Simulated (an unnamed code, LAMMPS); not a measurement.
# Hybrid functionals on Al2O3 with crystalline order left by the classical run (155 atoms)

Aim: see how levels and forces of Al2O3 with crystalline order left by the classical run (155 atoms) change from semilocal to hybrid functionals, and at what cost.

Method: Kohn-Sham DFT, PBE, PAW (set soft_2), plane waves, in the unnamed code.

**What experiment says.** The mean number of oxygen atoms around aluminium in anodized alumina glass was determined from the peak areas of a solid-state aluminium NMR spectrum (“Structure of alumina glass”, 2022, PMC8752723): number of O about Al 4.73.

## Step 1: The structure

The cell holds 155 atoms: 62 Al and 93 O. Cell: a = 11.604 Å, b = 11.604 Å, c = 11.604 Å, α = 90.0°, β = 90.0°, γ = 90.0°. 155 atoms (62 Al, 93 O) placed at random at 3.36 g/cm³, melted at 5000 K for 10 ps at fixed volume with the Morse and Coulomb pair potential with partial charges (Pedone, Malavasi, Menziani, Cormack and Segre, J. Phys. Chem. B 110, 11780 (2006)). Quenched from 5000 K to 300 K at 20 K/ps and fixed volume, held 5 ps, then minimised at fixed cell.

What the set-up can't give: The quench rate of 20 K/ps far exceeds what a furnace or splat quench reaches, so expect more defects and frozen-in strain than in a real sample. The network of bonds at the start is that of the classical potential that made the cell, and needn't be the one that DFT or experiment would give. Only the Γ point is sampled, in a cell whose shortest periodic width is 12 Å.

## Step 2: The classical run that made the cell

A classical potential makes the cell.

This step: classical MD, Morse and Coulomb pair potential with partial charges (Pedone, Malavasi, Menziani, Cormack and Segre, J. Phys. Chem. B 110, 11780 (2006)) (LAMMPS 22 Jul 2025 - Update 4).

in.lmp

```
# melt-quench of Al62O93
units metal
atom_style charge
boundary p p p
region box block 0 11.6041 0 11.6041 0 11.6041
create_box 2 box
mass 1 26.9815   # Al
mass 2 15.9990   # O
create_atoms 1 random 62 207889 NULL overlap 1.5 maxtry 2000
create_atoms 2 random 93 207896 NULL overlap 1.5 maxtry 2000
pair_style hybrid/overlay pedone 5.5 coul/long 8.0
pair_coeff * * coul/long
pair_coeff 1 2 pedone 0.361581 1.900442 2.164818 0.9   # Al-O
pair_coeff 2 2 pedone 0.042395 1.379316 3.618701 22   # O-O
set type 1 charge 1.8
set type 2 charge -1.2
kspace_style pppm 1.0e-4
neigh_modify delay 0 every 1 check yes
thermo_style custom step time temp pe press density
thermo_modify norm yes
timestep 0.002
thermo 100
min_style cg
minimize 1e-4 1e-4 200 2000
reset_timestep 0
velocity all create 5000 207890 mom yes dist gaussian
fix lim all nve/limit 0.05
fix lan all langevin 5000 5000 0.2 207891 zero yes
thermo 500
run 1000 post no
unfix lim
unfix lan
thermo 833
fix md all nvt temp 5000 5000 0.2
run 5000 post no
unfix md
thermo 11750
fix md all nvt temp 5000 300 0.2
run 117500 post no
unfix md
thermo 1250
fix md all nvt temp 300 300 0.2
run 2500 post no
unfix md
thermo 100
min_style cg
minimize 0 1e-3 2000 20000
write_dump all custom glass.dump id type xs ys zs modify sort id
```

Run with:

```bash
$ lmp -in in.lmp -log none -nocite
```

Numbers of over 12 decimals in the logs are rounded to 6 here.

What it wrote:

```text
LAMMPS (22 Jul 2025 - Update 4)
Created orthogonal box = (0 0 0) to (11.6041 11.6041 11.6041)
Created 62 atoms
Created 93 atoms
PPPM initialization ...
  G vector (1/distance) = 0.37656492
  grid = 12 12 12
  estimated relative force accuracy = 7.7662728e-05
   Step          Time           Temp          PotEng         Press         Density
         0   0              0             -1.8837929      987064.43      3.3589705
        75   0.15           0             -13.522055     -12886.412      3.3589705
Minimization stats:
  Stopping criterion = energy tolerance
  Energy initial, next-to-last, final =
      -1.8837928530213  -13.5207729359245  -13.5220545164844
  Force two-norm initial, final = 389.7512 2.3562433
  Iterations, force evaluations = 75 90
   Step          Time           Temp          PotEng         Press         Density
         0   0              5000          -13.522055      55149.792      3.3589705
       500   1              1987.8271     -13.239698      22592.187      3.3589705
      1000   2              2073.496      -13.194868      52591.729      3.3589705
   Step          Time           Temp          PotEng         Press         Density
[... 2 lines left out ...]
      2499   4.998          4832.4415     -12.771644      142792.59      3.3589705
      3332   6.664          5224.2457     -12.819964      136608.42      3.3589705
      4165   8.33           5008.4978     -12.75288       156718.81      3.3589705
      4998   9.996          4721.2567     -12.758439      165922.91      3.3589705
      5831   11.662         4688.1113     -12.751488      204966.24      3.3589705
[... 1 line left out ...]
   Step          Time           Temp          PotEng         Press         Density
[... 12 lines left out ...]
   Step          Time           Temp          PotEng         Press         Density
[... 2 lines left out ...]
    125000   250            308.36767     -13.618465     -104421.14      3.3589705
    126000   252            303.05116     -13.612598     -107241.28      3.3589705
   Step          Time           Temp          PotEng         Press         Density
    126000   252            303.05116     -13.612598     -107241.28      3.3589705
    126015   252.03         303.05116     -13.652664     -114708.29      3.3589705
Minimization stats:
  Stopping criterion = linesearch alpha is zero
  Energy initial, next-to-last, final =
     -13.6125980469525  -13.6526641389111  -13.6526641389111
  Force two-norm initial, final = 15.001312 0.50415502
  Iterations, force evaluations = 15 61
```

## Step 3: Plane-wave single point

The first run fixes the reference, at a cutoff of 420 eV.

input.yaml

```yaml
crystal:
  lattice:
    - [11.6041, 0.0, 0.0]
    - [0.0, 11.6041, 0.0]
    - [0.0, 0.0, 11.6041]
  atoms:
    - { symbol: Al, position: [0.65499, 0.2939, 0.50163] }
    - { symbol: Al, position: [0.72357, 0.22273, 0.01758] }
    - { symbol: Al, position: [0.77202, 0.03779, 0.86618] }
    - { symbol: Al, position: [0.65736, 0.97354, 0.11189] }
    - { symbol: Al, position: [0.00908, 0.39387, 0.57835] }
    - { symbol: Al, position: [0.48205, 0.50672, 0.70734] }
    - { symbol: Al, position: [0.48673, 0.23284, 0.91953] }
    - { symbol: Al, position: [0.20288, 0.84809, 0.97004] }
    - { symbol: Al, position: [0.17599, 0.29775, 0.24795] }
    - { symbol: Al, position: [0.01322, 0.87108, 0.48796] }
    - { symbol: Al, position: [0.96584, 0.10639, 0.17744] }
    - { symbol: Al, position: [0.76277, 0.01977, 0.61092] }
    - { symbol: Al, position: [0.99412, 0.94558, 0.7825] }
    - { symbol: Al, position: [0.26401, 0.38502, 0.64823] }
    - { symbol: Al, position: [0.28947, 0.0911, 0.81997] }
    - { symbol: Al, position: [0.37488, 0.99455, 0.56854] }
    - { symbol: Al, position: [0.21413, 0.84328, 0.69023] }
    - { symbol: Al, position: [0.41101, 0.98545, 0.03117] }
    - { symbol: Al, position: [0.88511, 0.67472, 0.38338] }
    - { symbol: Al, position: [0.0941, 0.44347, 0.8922] }
    - { symbol: Al, position: [0.43076, 0.75844, 0.89297] }
    - { symbol: Al, position: [0.84615, 0.25706, 0.71993] }
    - { symbol: Al, position: [0.92353, 0.16142, 0.45703] }
    - { symbol: Al, position: [0.47176, 0.49833, 0.96088] }
    - { symbol: Al, position: [0.61604, 0.86978, 0.47794] }
    - { symbol: Al, position: [0.48096, 0.22514, 0.17716] }
    - { symbol: Al, position: [0.04834, 0.51472, 0.23071] }
    - { symbol: Al, position: [0.47532, 0.22754, 0.67135] }
    - { symbol: Al, position: [0.70596, 0.5511, 0.55415] }
    - { symbol: Al, position: [0.23774, 0.50114, 0.42482] }
    - { symbol: Al, position: [0.44422, 0.73765, 0.60638] }
    - { symbol: Al, position: [0.64992, 0.66316, 0.82775] }
    [... 117 atom lines left out ...]
    - { symbol: O, position: [0.626, 0.28127, 0.91226] }
    - { symbol: O, position: [0.9591, 0.50265, 0.1029] }
    - { symbol: O, position: [0.51918, 0.32912, 0.44228] }
    - { symbol: O, position: [0.55922, 0.51347, 0.57315] }
    - { symbol: O, position: [0.67862, 0.01951, 0.74731] }
    - { symbol: O, position: [0.83589, 0.17147, 0.84077] }
kpoints:
  mp_grid: { grid: [1, 1, 1] }
hamiltonian:
  xc: pbe
scf:
  occupations: { method: fixed }
output:
  forces: true
  stress: true
  populations: true
  dos:
    method: { smearing: { sigma: 0.08 } }
    de: 0.1
    projected: { site_lists: { Al: [Al], O: [O] } }
  eigenvalues: true
  write_density: true
  write_potential: true
  volumetric_format: npy
```

Run with:

```bash
$ dft run input.yaml --threads 4 --pin off --max-ram 8192MiB --backend cpu --events-out ev --progress --plain --runs-dir out
```

What it wrote:

```text
Engine: dft, aarch64-unknown-linux-gnu
Pseudopotentials: kind: paw
Pseudopotential: Al, paw, valence charge 3, recommended cutoff 420 eV (normal), Al.paw
Pseudopotential: O, paw, valence charge 6, recommended cutoff 420 eV (normal), O.paw
[... 5 lines on functional and potentials left out ...]
Crystal: 155 atoms, lattice volume = 1562.552 Å³
Basis set: ecut = 420 eV, 30647 PW (Γ), exchange–correlation on 160×160×160 points (8 copies of the dense FFT grid, shifted against one another)
Bands: 527, of which v1, the nominal top of the filled ones, is band 372 counted from 1 (371 counted from 0)
Symmetry: 1 space group operations
Space group: P1 (ITA 1), of the structure as read, at distance tolerance 1.2e-4 Å
k-points: 1
[... 5 lines on functional and potentials left out ...]
Initial density: superposition of atomic densities (neutral atoms: chi_scale 0, normalization atom), corrected by the library's trained network
Initial wavefunctions: pseudopotential atomic-orbital guess
Functional: x = pbe(κ = 0.804, μ = 0.219515), c = pbe(β = 0.066725)
SCF iter   1: F=—  HF=-86307.099632 eV  |F-HF|=—  |Δ(HF+E_count)|=         —  Δρ=2.18e-3  dr2=8.53e-2  ethr=1.77e-3  ⟨swp⟩=5.0  Hψ=1894  notcnv=0  defer=152
preconditioner: auto → Resta (q_TF=auto, 2.411 Å⁻¹)  ε∞=3.6  [insulator: Δε(μ)=3.669 eV  Ē_g=15.925 eV  n_scr=364 (ndim 8)  ℏωp=25.6 eV  f_vac=0.002  ε∞_Penn≈3.6]
SCF iter   2: F=—  HF=-86307.099536 eV  |F-HF|=—  |Δ(HF+E_count)|=   9.58e-5  Δρ=1.17e-3  dr2=2.04e-2  ethr=1.15e-5  ⟨swp⟩=2.0  Hψ=981  notcnv=0  defer=153
SCF iter   3: F=—  HF=-86307.104955 eV  |F-HF|=—  |Δ(HF+E_count)|=   5.42e-3  Δρ=4.94e-4  dr2=4.76e-3  ethr=2.75e-6  ⟨swp⟩=2.0  Hψ=668  notcnv=0  defer=153
SCF iter   4: F=—  HF=-86307.104918 eV  |F-HF|=—  |Δ(HF+E_count)|=   3.78e-5  Δρ=1.34e-4  dr2=2.43e-4  ethr=6.39e-7  ⟨swp⟩=2.0  Hψ=671  notcnv=0  defer=153
SCF iter   5: F=—  HF=-86307.104940 eV  |F-HF|=—  |Δ(HF+E_count)|=   2.22e-5  Δρ=7.50e-5  dr2=6.72e-5  ethr=3.26e-8  ⟨swp⟩=2.0  Hψ=677  notcnv=0  defer=148
SCF iter   6: F=—  HF=-86307.105094 eV  |F-HF|=—  |Δ(HF+E_count)|=   1.54e-4  Δρ=1.90e-5  dr2=4.52e-6  ethr=9.03e-9  ⟨swp⟩=3.0  Hψ=842  notcnv=0  defer=148
SCF iter   7: F=—  HF=-86307.105096 eV  |F-HF|=—  |Δ(HF+E_count)|=   1.42e-6  Δρ=5.95e-6  dr2=4.59e-7  ethr=6.08e-10  ⟨swp⟩=2.0  Hψ=677  notcnv=0  defer=148
SCF iter   8: F=—  HF=-86307.105096 eV  |F-HF|=—  |Δ(HF+E_count)|=   3.71e-7  Δρ=4.37e-6  dr2=2.27e-7  ethr=1.34e-11  ⟨swp⟩=21.0  Hψ=4598  notcnv=0
SCF iter   9: F=-86307.105096 eV  HF=-86307.105096 eV  |F-HF|=4.25e-9  |Δ(HF+E_count)|=   3.27e-8  Δρ=7.15e-7  dr2=6.71e-9  ethr=1.34e-11  ⟨swp⟩=6.0  Hψ=2734  notcnv=0
SCF 1 converged in 9 iterations: F = -86307.105096 eV  dr2 = 6.71e-9
  greatest PAW one-centre occupation: 0.864 electrons in one spin orbital (limit 2), on the O atom at site 151 (counted from 0), in its partial waves of l = 0
SCF converged after 9 iterations
Free energy (F): -86307.105096 eV
Harris-Foulkes:  -86307.105096 eV  (|F-HF|=4.25e-9)
Internal energy: -86307.105096 eV  (E = F + TS)
E sigma→0 (E₀):  -86307.105096 eV
Fermi energy:    6.488327 eV
--- Per-component energies (eV) ---
  E_band       = -399.000439
  E_kinetic    = 18169.156923
  E_local      = -35463.596277  (includes V_loc(G=0)·N_el)
  E_nonlocal   = 5050.513133
  E_hartree    = 13087.607751
  E_xc         = -9446.441311
  E_vxc        = -10713.117308  (∫ρ·V_xc dr)
  E_paw        = -43738.767299  (= ΣΔE_a)
  E_vpaw       = -3617.403930  (= ΣTr[D̂ρ^β])
  E_aug_tail   = 0.234344  (compensation charges beyond the density's cutoff)
  E_ewald      = -33965.812359
  E_smearing   = -0.000000  (= −TS)
  E_closure    = 0.000000  (closes the sum)
  Σ components = -86307.105096   (vs F -86307.105096, Δ=0.00e0)
--- Forces (eV/Å), atoms counted from 1 ---
  atom   1  Al    -0.45490030     0.19668244     0.08068227
  atom   2  Al    -0.30528662     0.18690104     0.16090830
  atom   3  Al    -0.18665614    -0.26993890    -0.14745606
  atom   4  Al    -0.04725490     0.07343127    -0.33723368
  atom   5  Al    -0.28311810     0.00986413    -0.13897986
  atom   6  Al    -0.25673441     0.25412429    -0.02106572
  atom   7  Al    -0.27934324     0.18796434     0.66112290
  atom   8  Al     0.29548888    -0.52542055     0.03681679
  atom   9  Al    -0.41874029     0.19663541    -0.22073725
  atom  10  Al     0.06662609    -0.62609288    -0.49893190
  atom  11  Al     0.24097378     0.51550930     0.01812870
  atom  12  Al     0.06150841    -1.09281897     0.53515402
  atom  13  Al    -0.64035051    -0.09729833    -0.11521915
  atom  14  Al    -0.07750855     0.37885253     0.27391663
[...]
atom 154  O     -0.32726414     0.71933181    -0.38294272
  atom 155  O      0.37224415     0.20681108     0.84464615
  max |Σ_I F_I| component: 7.87e-5 eV/Å
--- Stress (GPa, compression-positive) ---
        5.173323      -0.535935       2.274453
       -0.535922       0.826075      -2.324135
        2.274453      -2.324117      -1.043702
  P = ⅓ Tr σ = 1.6519 GPa (16.519 kbar)
--- Band table (eV) ---
  k-point 0: bands = ["-13.0046", "-12.7842", "-12.6689", "-12.6112", [... 511 levels ...], "17.5705", "17.6107", "17.6177", "17.6566", "17.7033", "17.7513", "17.7553", "17.7626", "17.7860", "17.8335", "17.8442", "17.8721"]
--- Löwdin populations: 155 sites ---
  site symbol       q [e]
     0     Al      1.6424
     1     Al      1.6965
     2     Al      1.6399
[...]
154      O      6.8447
  spilling = 0.008177 (of n_electrons = 744.000000)
```

It took 45 s on 4 threads of Arm Neoverse V1, shared host; peak memory 2.3 GiB; 2.9 min of CPU time.

Numbers from this run:

```
free energy                                      : -86307.1051 eV
free energy per atom                             : -556.8200 eV/atom
SCF cycles                                       : 9
pressure                                         : 1.652 GPa
r.m.s. force component                           : 0.4072 eV/Å
longest force                                    : 1.614 eV/Å
Fermi energy                                     : 6.488 eV
gap (highest filled to lowest empty level) : 3.58 eV
spilling of the projection                       : 0.008177
```

The r.m.s. force component of 0.41 eV/Å and the pressure of 1.7 GPa set the scale for the differences below.

(Part 1 of 3 ends here.)

[Logs are printed without paths, hosts, clocks, repeated set-up lines and the standing remarks that a program may print on its own settings, such as how far it seeks lower states.]

[Hosts, paths, dates, database ids (printed as entryN), source tags and the programs' standing remarks are cut or masked in the printed files.]
